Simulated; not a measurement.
## I_Se in CdSe (P6_3mc), charge −1

One charge state (−1) of a substitutional impurity in CdSe (P6_3mc), run in a cell of 72 host atoms with 1 Se taken out and 1 I put in.

Method: plane-wave PAW DFT, r2SCAN; relaxation and single points of a defect supercell at fixed charge in a uniform background.

### 1. Set-up

The cell holds 72 atoms: 36 Cd, 35 Se and 1 I. Cell: a = 13.023 Å, b = 13.023 Å, c = 14.159 Å, α = 90.0°, β = 90.0°, γ = 120.0°. It derives from CdSe (space group P6_3mc). Nearest the centre at fractional (0.556, 0.444, 0.438): I36 at 0.00 Å, Cd29 at 2.66 Å, Cd61 at 2.66 Å, Cd37 at 2.66 Å, Cd34 at 2.66 Å, Se27 at 4.34 Å, Se31 at 4.34 Å, Se59 at 4.34 Å. The cell carries charge −1.

As a file:

```xyz
72
Lattice="13.0227 0.0000 0.0000 -6.5113 11.2780 0.0000 0.0000 0.0000 14.1593" Properties=species:S:1:pos:R:3 pbc="T T T"
Cd    0.0000    2.5062    0.0004
Cd    2.1704    1.2531    3.5402
Se    0.0000    2.5062    2.6615
Se    2.1704    1.2531    6.2014
Cd    0.0000    2.5062    7.0801
Cd    2.1704    1.2531   10.6199
Se    0.0000    2.5062    9.7412
Se    2.1704    1.2531   13.2810
Cd   -2.1704    6.2655    0.0004
Cd    0.0000    5.0124    3.5402
Se   -2.1704    6.2655    2.6615
Se    0.0000    5.0124    6.2014
Cd   -2.1704    6.2655    7.0801
Cd    0.0000    5.0124   10.6199
Se   -2.1704    6.2655    9.7412
Se    0.0000    5.0124   13.2810
Cd   -4.3409   10.0249    0.0004
Cd   -2.1704    8.7718    3.5402
Se   -4.3409   10.0249    2.6615
Se   -2.1704    8.7718    6.2014
Cd   -4.3409   10.0249    7.0801
Cd   -2.1704    8.7718   10.6199
Se   -4.3409   10.0249    9.7412
Se   -2.1704    8.7718   13.2810
Cd    4.3409    2.5062    0.0004
Cd    6.5113    1.2531    3.5402
Se    4.3409    2.5062    2.6615
Se    6.5113    1.2531    6.2014
Cd    4.3409    2.5062    7.0801
Cd    6.5113    1.2531   10.6199
Se    4.3409    2.5062    9.7412
Se    6.5113    1.2531   13.2810
Cd    2.1704    6.2655    0.0004
Cd    4.3409    5.0124    3.5402
Se    2.1704    6.2655    2.6615
I     4.3409    5.0124    6.2014
Cd    2.1704    6.2655    7.0801
Cd    4.3409    5.0124   10.6199
Se    2.1704    6.2655    9.7412
Se    4.3409    5.0124   13.2810
Cd    0.0000   10.0249    0.0004
Cd    2.1704    8.7718    3.5402
Se    0.0000   10.0249    2.6615
Se    2.1704    8.7718    6.2014
Cd    0.0000   10.0249    7.0801
Cd    2.1704    8.7718   10.6199
Se    0.0000   10.0249    9.7412
Se    2.1704    8.7718   13.2810
Cd    8.6818    2.5062    0.0004
Cd   10.8522    1.2531    3.5402
Se    8.6818    2.5062    2.6615
Se   10.8522    1.2531    6.2014
Cd    8.6818    2.5062    7.0801
Cd   10.8522    1.2531   10.6199
Se    8.6818    2.5062    9.7412
Se   10.8522    1.2531   13.2810
Cd    6.5113    6.2655    0.0004
Cd    8.6818    5.0124    3.5402
Se    6.5113    6.2655    2.6615
Se    8.6818    5.0124    6.2014
Cd    6.5113    6.2655    7.0801
Cd    8.6818    5.0124   10.6199
Se    6.5113    6.2655    9.7412
Se    8.6818    5.0124   13.2810
Cd    4.3409   10.0249    0.0004
Cd    6.5113    8.7718    3.5402
Se    4.3409   10.0249    2.6615
Se    6.5113    8.7718    6.2014
Cd    4.3409   10.0249    7.0801
Cd    6.5113    8.7718   10.6199
Se    4.3409   10.0249    9.7412
Se    6.5113    8.7718   13.2810
```

The host's dielectric constants go in as inputs: (8.02, 8.02, 8.09) for the electrons alone, (11.43, 11.43, 12.09) with the ions, computed on the host (DFPT, PBEsol, on the r2SCAN cell), and a cell off the functional's own equilibrium shifts the ionic part.

The cell's shortest repeat is 13.0 Å.

The run is spin-polarised, with the moment locked to 2 μB.

### 2. Relaxation, r2SCAN

Random displacements of about 0.05 Å break the site symmetry at the start, so that the relaxation can reach a distorted minimum if there is one. Forces are taken at one point at (¼, ¼, ¼). The cell holds 1 electron more than the neutral one, with a uniform background that keeps it neutral on the whole. The moment is locked at 2 μB to get this spin state; other moments, where tried, are runs of their own.

qm1_M2.relax/input.yaml

```yaml
crystal:
  lattice:
    - [4.34089859, 0.0, 0.0]
    - [-2.1704493, 3.75932846, 0.0]
    - [0.0, 0.0, 7.07966368]
  atoms:
    - { symbol: Cd, position: [0.33333333, 0.66666667, 5.722e-05] }
    - { symbol: Cd, position: [0.66666667, 0.33333333, 0.50005722] }
    - { symbol: Se, position: [0.33333333, 0.66666667, 0.37594278] }
    - { symbol: Se, position: [0.66666667, 0.33333333, 0.87594278] }
  supercell: [3, 3, 2]
  defects: [{ substitution: { at: 35, symbol: I } }]
total_charge: -1
basis:
  ecutwfc: 500
  xc_grid: 2
hamiltonian:
  xc: r2scan
  pseudopotentials: { kind: paw, paw: { folder: soft_1 } }
kpoints:
  mp_grid: { grid: [1, 1, 1], shift: [0.25, 0.25, 0.25] }
magnetization:
  spin_polarized: true
  initial_magnetization: 2
  spin_locking: { lock_magnetization: hard }
scf:
  occupations: { method: fixed }
  max_iter: 100
output:
  forces: true
  charged_corrections:
    epsilon: [8.02, 8.02, 8.09]
    static_epsilon: [11.43, 11.43, 12.09]
relax:
  f_tol: 0.02
  max_steps: 80
  random_displacement: { amplitude: 0.05, seed: 5263 }
checkpoint:
  write: "../qm1_M2.relax.run"
  compress: false
  write_wavefunctions: true
  write_every: 100000
```

The run is started by

```sh
dft run input.yaml --threads 6 --pin off --max-ram 37683MiB --backend cuda --events-out ev --progress --plain --runs-dir out
```

Numbers of over 12 decimals in the logs are rounded to 6 here.

Output:

```text
[... repeated set-up lines and file paths are left out, and long positions are rounded to six places ...]
Warning: This run holds its total moment fixed (magnetization.spin_locking.lock_magnetization: hard) and mixes its density by anderson or broyden (scf.mixing.algorithm, typed or taken by auto). [...]
Engine: dft, x86_64-unknown-linux-gnu
Pseudopotentials: kind: paw
Pseudopotential: Cd, paw, valence charge 20, recommended cutoff 500 eV (meta_gga), soft_1/Cd.paw
Pseudopotential: Se, paw, valence charge 16, recommended cutoff 500 eV (meta_gga), soft_1/Se.paw
Pseudopotential: I, paw, valence charge 17, recommended cutoff 500 eV (meta_gga), soft_1/I.paw
Functional definition: r2SCAN
  parameter k0 = 0.174
  parameter k1 = 0.065
  parameter a1 = 4.9479
  exchange = r2scan_x(k0 = k0, k1 = k1, a1 = a1)
  correlation = r2scan_c
device memory: the entry about to start is reckoned to put 18.2 GiB on a device that reports 72.8 GiB free
GPU FFT provider: cuFFT
GPU libraries: cuBLAS 13.8.2, cuFFT 12.4.0, cuSOLVER 12.3.4
Crystal: 72 atoms, lattice volume = 2079.577 Å³
Basis set: ecut = 500 eV, 52785 PW (Γ), exchange–correlation on 192×192×216 points (8 copies of the dense FFT grid, shifted against one another)
Bands: 780, of which v1, the nominal top of the filled ones, is band 649 counted from 1 (648 counted from 0)
Symmetry: 1 space group operations
k-points: 1
Non-local potential: Cd, projectors of the file, l = 0: 3, l = 1: 2, l = 2: 2, l = 3: 1
Non-local potential: Se, projectors of the file, l = 0: 2, l = 1: 2, l = 2: 3, l = 3: 1
Non-local potential: I, projectors of the file, l = 0: 2, l = 1: 2, l = 2: 2, l = 3: 1
PAW form: soft (Blöchl's): semilocal exchange-correlation on the pseudo side does not see the compensation charge
PAW frozen core: Cd, regenerated for the run's functional (the file was generated under x = pbe(κ = 0.804, μ = 0.219515), c = pbe(β = 0.066725))
PAW frozen core: Se, regenerated for the run's functional (the file was generated under x = pbe(κ = 0.804, μ = 0.219515), c = pbe(β = 0.066725))
PAW frozen core: I, regenerated for the run's functional (the file was generated under x = pbe(κ = 0.804, μ = 0.219515), c = pbe(β = 0.066725))
PAW one-centre angular grid: Cd, 590 points (default); XC on 160 Gauss nodes
PAW one-centre angular grid: Se, 590 points (default); XC on 160 Gauss nodes
PAW one-centre angular grid: I, 590 points (default); XC on 160 Gauss nodes
Initial density: superposition of atomic densities (chi_scale 0.1, normalization cell, long waves kept (reshape's long-wave potential 0.10 eV rms))
Starting moments: Σ|m| = 2 μB on 72 of 72 sites
Initial wavefunctions: pseudopotential atomic-orbital guess
GPU buffer pool allocated for 995328 grid points (all kernels)
GPU transforms: local potential and band sums: pruned to the plane-wave sphere, on 96×96×108
Functional: x = r2scan, c = r2scan; τ floored in thin density (d = 2e-4 eV/Å³)
SCF iter   1: F=—  HF=-496978.649132 eV  |F-HF|=—  |Δ(HF+E_count)|=         —  Δρ=2.55e-2 (↑2.55e-2 ↓2.52e-2)  dr2=5.54e1  dr2_τ=2.67e-2  dr2_m=7.65e-2  M=2.000 μB ∫|m|=2.030 μB  β_m=1.20  ethr=3.10e-3  ⟨swp⟩=5.0  Hψ=4282  notcnv=0  defer=250
preconditioner: auto → Resta (q_TF=auto, 2.522 Å⁻¹)  ε∞=3.5  [insulator: Δε(μ)=0.052 eV  Ē_g=13.152 eV  n_scr=562 (ndim 8)  ℏωp=20.8 eV  f_vac=0.171  ε∞_Penn≈3.5]
spin=Collinear: Resta preconditioning applied to the charge; magnetization (m = ρ↑ − ρ↓) channel mixes plain (no charge-response kernel on spin).
SCF iter   2: F=—  HF=-496967.564555 eV  |F-HF|=—  |Δ(HF+E_count)|=    1.11e1  Δρ=1.57e-2 (↑1.55e-2 ↓1.57e-2)  dr2=1.94e1  dr2_τ=1.46e-1  dr2_m=2.10e-3  M=2.000 μB ∫|m|=2.069 μB  β_m=1.20  ethr=3.10e-3  ⟨swp⟩=3.0  Hψ=2406  notcnv=0  defer=251  κ⁻¹=1.0e0(r=1)
SCF iter   3: F=—  HF=-496962.821218 eV  |F-HF|=—  |Δ(HF+E_count)|=    4.74e0  Δρ=6.40e-3 (↑6.40e-3 ↓5.80e-3)  dr2=1.85e0  dr2_τ=8.70e-3  dr2_m=6.17e-3  M=2.000 μB ∫|m|=2.092 μB  β_m=1.20  ethr=1.50e-3  ⟨swp⟩=4.0  Hψ=3430  notcnv=0  defer=257  κ⁻¹=1.9e-2(r=2)
SCF iter   4: F=—  HF=-496962.659924 eV  |F-HF|=—  |Δ(HF+E_count)|=   1.61e-1  Δρ=3.46e-3 (↑3.04e-3 ↓3.46e-3)  dr2=5.80e-1  dr2_τ=2.55e-3  dr2_m=2.84e-3  M=2.000 μB ∫|m|=2.118 μB  β_m=1.20  ethr=1.43e-4  ⟨swp⟩=3.5  Hψ=2396  notcnv=0  defer=258  κ⁻¹=9.9e-3(r=3)
SCF iter   5: F=—  HF=-496962.706347 eV  |F-HF|=—  |Δ(HF+E_count)|=   4.64e-2  Δρ=8.02e-4 (↑7.53e-4 ↓8.02e-4)  dr2=6.75e-2  dr2_τ=3.44e-4  dr2_m=9.69e-4  M=2.000 μB ∫|m|=2.123 μB  β_m=1.20  ethr=4.47e-5  ⟨swp⟩=3.5  Hψ=2434  notcnv=0  defer=258  κ⁻¹=1.3e-3(r=4)
SCF iter   6: F=—  HF=-496962.729283 eV  |F-HF|=—  |Δ(HF+E_count)|=   2.29e-2  Δρ=5.05e-4 (↑5.05e-4 ↓4.48e-4)  dr2=3.00e-2  dr2_τ=8.42e-5  dr2_m=1.80e-4  M=2.000 μB ∫|m|=2.112 μB  β_m=1.20  ethr=5.20e-6  ⟨swp⟩=3.5  Hψ=1967  notcnv=0  defer=258  κ⁻¹=3.9e-4(r=5)
SCF iter   7: F=—  HF=-496962.723403 eV  |F-HF|=—  |Δ(HF+E_count)|=   5.88e-3  Δρ=2.62e-4 (↑2.23e-4 ↓2.62e-4)  dr2=5.66e-3  dr2_τ=2.23e-5  dr2_m=6.80e-5  M=2.000 μB ∫|m|=2.110 μB  β_m=1.20  ethr=2.31e-6  ⟨swp⟩=3.5  Hψ=2071  notcnv=0  defer=258  κ⁻¹=1.3e-4(r=6)
SCF iter   8: F=—  HF=-496962.736905 eV  |F-HF|=—  |Δ(HF+E_count)|=   1.35e-2  Δρ=1.51e-4 (↑1.51e-4 ↓1.40e-4)  dr2=1.99e-3  dr2_τ=9.70e-6  dr2_m=3.37e-5  M=2.000 μB ∫|m|=2.110 μB  β_m=1.20  ethr=4.36e-7  ⟨swp⟩=2.5  Hψ=2215  notcnv=0  defer=258  κ⁻¹=1.6e-5(r=7)
SCF iter   9: F=—  HF=-496962.737245 eV  |F-HF|=—  |Δ(HF+E_count)|=   3.40e-4  Δρ=1.05e-4 (↑1.04e-4 ↓1.05e-4)  dr2=9.07e-4  dr2_τ=4.39e-6  dr2_m=4.55e-6  M=2.000 μB ∫|m|=2.110 μB  β_m=1.20  ethr=1.54e-7  ⟨swp⟩=3.0  Hψ=1960  notcnv=0  defer=258  κ⁻¹=7.8e-6(r=8)
SCF iter  10: F=—  HF=-496962.737637 eV  |F-HF|=—  |Δ(HF+E_count)|=   3.92e-4  Δρ=4.63e-5 (↑4.63e-5 ↓4.06e-5)  dr2=2.23e-4  dr2_τ=1.60e-6  dr2_m=6.79e-6  M=2.000 μB ∫|m|=2.110 μB  β_m=1.20  ethr=6.99e-8  ⟨swp⟩=3.0  Hψ=2394  notcnv=0  defer=258  κ⁻¹=2.0e-6(r=8)
SCF iter  11: F=—  HF=-496962.737717 eV  |F-HF|=—  |Δ(HF+E_count)|=   8.00e-5  Δρ=2.54e-5 (↑2.54e-5 ↓2.47e-5)  dr2=8.75e-5  dr2_τ=3.82e-7  dr2_m=1.78e-6  M=2.000 μB ∫|m|=2.110 μB  β_m=1.20  ethr=1.72e-8  ⟨swp⟩=3.0  Hψ=2061  notcnv=0  defer=258  κ⁻¹=2.3e-5(r=8)
SCF iter  12: F=—  HF=-496962.737753 eV  |F-HF|=—  |Δ(HF+E_count)|=   3.61e-5  Δρ=1.28e-5 (↑1.28e-5 ↓1.09e-5)  dr2=1.32e-5  dr2_τ=8.44e-8  dr2_m=4.27e-7  M=2.000 μB ∫|m|=2.110 μB  β_m=1.20  ethr=6.74e-9  ⟨swp⟩=3.0  Hψ=2288  notcnv=0  defer=258  κ⁻¹=1.6e-5(r=8)
[...]
SCF iter   2: F=—  HF=-496964.552874 eV  |F-HF|=—  |Δ(HF+E_count)|=   5.71e-3  Δρ=5.81e-5 (↑5.70e-5 ↓5.81e-5)  dr2=1.37e-4  dr2_τ=2.62e-6  dr2_m=1.22e-7  M=2.000 μB ∫|m|=2.110 μB  β_m=1.20  ethr=6.33e-8  ⟨swp⟩=2.5  Hψ=3037  notcnv=0  defer=258  κ⁻¹=1.0e0(r=1)
SCF iter   3: F=—  HF=-496964.581759 eV  |F-HF|=—  |Δ(HF+E_count)|=   2.89e-2  Δρ=3.61e-5 (↑3.61e-5 ↓3.58e-5)  dr2=4.68e-5  dr2_τ=1.10e-6  dr2_m=1.43e-8  M=2.000 μB ∫|m|=2.110 μB  β_m=1.20  ethr=1.06e-8  ⟨swp⟩=2.5  Hψ=2519  notcnv=0  defer=257  κ⁻¹=8.3e-3(r=2)
SCF iter   4: F=—  HF=-496964.581763 eV  |F-HF|=—  |Δ(HF+E_count)|=   4.19e-6  Δρ=1.10e-5 (↑1.09e-5 ↓1.10e-5)  dr2=4.76e-6  dr2_τ=1.21e-7  dr2_m=1.13e-8  M=2.000 μB ∫|m|=2.110 μB  β_m=1.20  ethr=3.61e-9  ⟨swp⟩=2.0  Hψ=2604  notcnv=0  defer=257  κ⁻¹=1.9e-4(r=3)
SCF iter   5: F=—  HF=-496964.581768 eV  |F-HF|=—  |Δ(HF+E_count)|=   5.10e-6  Δρ=5.76e-6 (↑5.35e-6 ↓5.76e-6)  dr2=1.54e-6  dr2_τ=2.06e-8  dr2_m=2.36e-8  M=2.000 μB ∫|m|=2.110 μB  β_m=1.20  ethr=3.66e-10  ⟨swp⟩=2.5  Hψ=2605  notcnv=0  defer=257  κ⁻¹=9.6e-5(r=4)
SCF iter   6: F=—  HF=-496964.581770 eV  |F-HF|=—  |Δ(HF+E_count)|=   1.47e-6  Δρ=2.68e-6 (↑2.68e-6 ↓2.46e-6)  dr2=4.15e-7  dr2_τ=2.13e-9  dr2_m=2.54e-9  M=2.000 μB ∫|m|=2.110 μB  β_m=1.20  ethr=1.18e-10  ⟨swp⟩=2.0  Hψ=2604  notcnv=0  defer=257  κ⁻¹=2.7e-5(r=5)
SCF iter   7: F=-496964.581770 eV  HF=-496964.581770 eV  |F-HF|=1.98e-9  |Δ(HF+E_count)|=   1.07e-7  Δρ=1.23e-6 (↑1.06e-6 ↓1.23e-6)  dr2=8.44e-8  dr2_τ=6.21e-10  dr2_m=1.01e-9  M=2.000 μB ∫|m|=2.110 μB  ethr=7.70e-12  ⟨swp⟩=2.0  Hψ=4543  notcnv=0
SCF 6 converged in 7 iterations: F = -496964.581770 eV  dr2 = 8.44e-8
relax step   6: F+E_penalty+E_count = -496964.58177006 eV  Δ(F+E_penalty+E_count) = -2.744e-4 eV  max|allowed force component| = 1.336e-2 eV/Å  Δτ_max = 0.0056 Å  (7 SCF iters, accepted)
NSCF: frozen V_eff on 1 k-points
the band table was solved once a step of the walk had ended and its energy, with any forces and stress, was formed, with the checks that follow a solve (6383 applications of the Hamiltonian). They found nothing against the state; [...]
iter 1 solved again at ethr=6.50e-12 eV; its pass at ethr=3.10e-3 eV (dr2=8.44e-8 eV) is discarded
SCF iter   1: F=—  HF=-496964.581770 eV  |F-HF|=—  |Δ(HF+E_count)|=         —  Δρ=1.23e-6 (↑1.06e-6 ↓1.23e-6)  dr2=8.43e-8  dr2_τ=6.22e-10  dr2_m=1.00e-9  M=2.000 μB ∫|m|=2.110 μB  β_m=1.20  ethr=6.50e-12  ⟨swp⟩=2.0  Hψ=5624  notcnv=0
SCF iter   2: F=-496964.581770 eV  HF=-496964.581770 eV  |F-HF|=1.66e-8  |Δ(HF+E_count)|=   6.46e-9  Δρ=8.10e-7 (↑8.10e-7 ↓8.04e-7)  dr2=4.26e-8  dr2_τ=1.97e-10  dr2_m=1.22e-10  M=2.000 μB ∫|m|=2.110 μB  ethr=6.49e-12  ⟨swp⟩=2.5  Hψ=2868  notcnv=0
SCF 7 converged in 2 iterations: F = -496964.581770 eV  dr2 = 4.26e-8
NSCF: frozen V_eff on 1 k-points
the band table was solved once a step of the walk had ended and its energy, with any forces and stress, was formed, with the checks that follow a solve (4863 applications of the Hamiltonian). They found nothing against the state; [...]
SCF converged after 2 iterations
Stability not checked: this state was not tested for a lower state beside it, because the mixer in use, unlike msr1, does not test its closes by its own steps (another_mixer; see scf.mixing.algorithm and scf.lower_state_search)
Magnetization: 2.0000 μB (650.0000 up, 648.0000 down)
Absolute magnetization: 2.0970 μB (∫|ρ↑−ρ↓|, with the PAW one-centre terms)
Spin contamination: 0.0008 ħ² per cell (⟨S²⟩ above its minimum at these occupations)
Per-site moments (μB) at R_I (Å): [(0.00686949, 1.091247), (0.014268, 1.089167), (0.016561, 1.087494), [... 69 left out ...]
Free energy (F): -496964.581770 eV
Harris-Foulkes:  -496964.581770 eV  (|F-HF|=1.66e-8)
Internal energy: -496964.581770 eV  (E = F + TS)
E sigma→0 (E₀):  -496964.581770 eV
Fermi energy:    9.258416 (↑ 9.497643, ↓ 6.492543) eV
--- Per-component energies (eV) ---
  E_band       = -33918.967091
  E_kinetic    = 19924.036456
  E_local      = -240836.184143  (includes V_loc(G=0)·N_el)
  E_nonlocal   = -7905.020545
  E_hartree    = 116866.725115
  E_xc         = -8289.008821
  E_vxc        = -11333.731090  (∫ρ·V_xc dr)
  E_paw        = -228157.686395  (= ΣΔE_a)
  E_vpaw       = -28214.168045  (= ΣTr[D̂ρ^β])
  E_aug_tail   = -0.000459  (compensation charges beyond the density's cutoff)
  E_vtau       = 712.650438  (kinetic-family band-sum trace: ∫τ·v_τ [+ j·A + Jᵃ·Aᵃ] dr)
  E_ewald      = -148485.417937
  E_core_change = -82.025040  (= ΣΔE_core)
  E_smearing   = -0.000000  (= −TS)
  E_closure    = -0.000000  (closes the sum)
  E_deformation_potential = -12.607234  (in the stress; not in F)
  Σ components = -496964.581770   (vs F -496964.581770, Δ=0.00e0)
--- Forces (eV/Å), atoms counted from 1 ---
  atom   1  Cd    -0.00052932     0.00078859     0.00103414
  atom   2  Cd     0.00011177    -0.00017386    -0.00087557
  [... 24 atoms left out ...]
  atom  27  Se    -0.00107864     0.00175077     0.00077178
  [... 1 atom left out ...]
  atom  29  Cd     0.00183409    -0.01201415     0.00331442
  [... 1 atom left out ...]
  atom  31  Se    -0.00021770     0.00190234     0.00028238
  [... 2 atoms left out ...]
  atom  34  Cd     0.00096210     0.00030809    -0.00724979
  [... 1 atom left out ...]
  atom  36  I     -0.00686443     0.01334232     0.00571485
  atom  37  Cd     0.01216241    -0.00758086    -0.00583516
  [... 1 atom left out ...]
  atom  39  Se    -0.00130655     0.00030264     0.00241919
  [... 19 atoms left out ...]
  atom  59  Se    -0.00186904    -0.00106697     0.00051956
  [... 1 atom left out ...]
  atom  61  Cd    -0.00269432    -0.00217321    -0.00257891
  [... 1 atom left out ...]
  atom  63  Se     0.00056572     0.00017604     0.00095606
  [... 9 atoms left out ...]
  max |Σ_I F_I| component: 3.11e-4 eV/Å
--- Charged-cell corrections in eV (Makov–Payne, q = -1.000 e, ε = [11.430, 11.430, 12.090]) ---
  F (periodic)     = -496964.581770  (uncorrected; the corrections below are reported, never added to it)
  E_corr1          = +0.137775  (monopole, q²α_M/2ε̄L, of the cell on which ε is isotropic)
  F Makov-Payne    = -496964.443994  (F + E_corr1; no measured alignment; for a localised charge, not one spread in a band: unchecked)
  no potential alignment in this run, which stands beside a crystal: run the host's input off dft write-host-input, and read the two finished runs by dft place-levels (neither reads a slab, a wire or a sheet, whose cell leaves a vacuum)
--- Band table (eV) ---
  k-point 0 ↑: bands = ["-97.9148", "-97.8640", "-97.8247", "-97.7689", [... 772 left out ...] "15.0753", "15.0851", "15.1736", "15.1799"]
  k-point 0 ↓: bands = ["-97.9134", "-97.8623", "-97.8228", "-97.7657", [... 772 left out ...] "15.1136", "15.1217", "15.2100", "15.2139"]
--- Relaxed structure (6 steps of the walk, 6 accepted, 0 SCFs on fresh bases) ---
  F+E_penalty+E_count = -496964.58177006 eV   max|allowed force component| = 1.336e-2 eV/Å
  atoms:
    - { symbol: Cd, position: [0.109912, 0.223171, -0.000724] }
    - { symbol: Cd, position: [0.218659, 0.108168, 0.247771] }
    [... 24 atoms left out ...]
    - { symbol: Se, position: [0.441064, 0.215685, 0.186299] }
    [... 1 atom left out ...]
    - { symbol: Cd, position: [0.426982, 0.189674, 0.509279] }
    [... 1 atom left out ...]
    - { symbol: Se, position: [0.443817, 0.220748, 0.692684] }
    [... 2 atoms left out ...]
    - { symbol: Cd, position: [0.555356, 0.442368, 0.222220] }
    [... 1 atom left out ...]
    - { symbol: I, position: [0.553433, 0.443043, 0.436655] }
    - { symbol: Cd, position: [0.429736, 0.570703, 0.507693] }
    [... 1 atom left out ...]
    - { symbol: Se, position: [0.444386, 0.556425, 0.690792] }
    [... 19 atoms left out ...]
    - { symbol: Se, position: [0.782111, 0.556981, 0.187080] }
    [... 1 atom left out ...]
    - { symbol: Cd, position: [0.804984, 0.569574, 0.509021] }
    [... 1 atom left out ...]
    - { symbol: Se, position: [0.777900, 0.555020, 0.692614] }
    [... 9 atoms left out ...]
```

Elapsed: 39 s, on 1 × NVIDIA H100 80GB HBM3 with 6 threads of AMD EPYC 7R13 (Zen 3), shared host; peak memory 6.8 GiB; 73 s of CPU time.

Step by step:

```csv
step,energy less that of the first step (eV),largest force component (eV/Å)
1,0.0000,1.9375
2,-1.4711,0.7080
3,-1.8280,0.1093
4,-1.8410,0.0472
5,-1.8438,0.0212
6,-1.8440,0.0134
```

The atoms that moved most (Å, from the sites as typed, ahead of the random displacement, the mean shift of all atoms taken out):

```csv
atom,dx,dy,dz,length
Cd34,0.014,-0.021,-0.394,0.395
Cd29,-0.013,-0.365,0.131,0.388
Cd37,-0.287,0.173,0.108,0.353
Cd61,0.266,0.161,0.127,0.336
Se27,0.001,-0.071,-0.024,0.075
Se4,-0.062,-0.011,-0.036,0.072
Se31,0.004,-0.014,0.067,0.068
Se63,0.008,-0.004,0.066,0.066
```

The largest force component ends at 0.0134 eV/Å, within the tolerance of 0.02 eV/Å. The energy fell by 1.84 eV, counted from the randomly displaced start.

Neighbours of I36 at the end:

```csv
atom,distance (Å)
Cd37,3.008
Cd61,3.016
Cd34,3.036
Cd29,3.037
Se35,4.351
Se12,4.360
Se4,4.362
Se28,4.364
Se59,4.375
Se68,4.375
Se27,4.375
Se60,4.382
Se44,4.385
Se39,4.387
Se31,4.408
Se63,4.421
```

(Part 1 of 2 ends here.)

[Logs are printed without paths, hosts, clocks, repeated set-up lines and the standing remarks that a program may print on its own settings, such as how far it seeks lower states.]

[Hosts, paths, dates, database ids (printed as entryN), source tags and the programs' standing remarks are cut or masked in the printed files.]

[A defect's name tells the site on which it was built; relaxed atoms can leave that site.]

[For some hosts the program warned that the k-mesh of the response run may be too coarse for force constants and the static dielectric constant; such warnings are not shown here.]
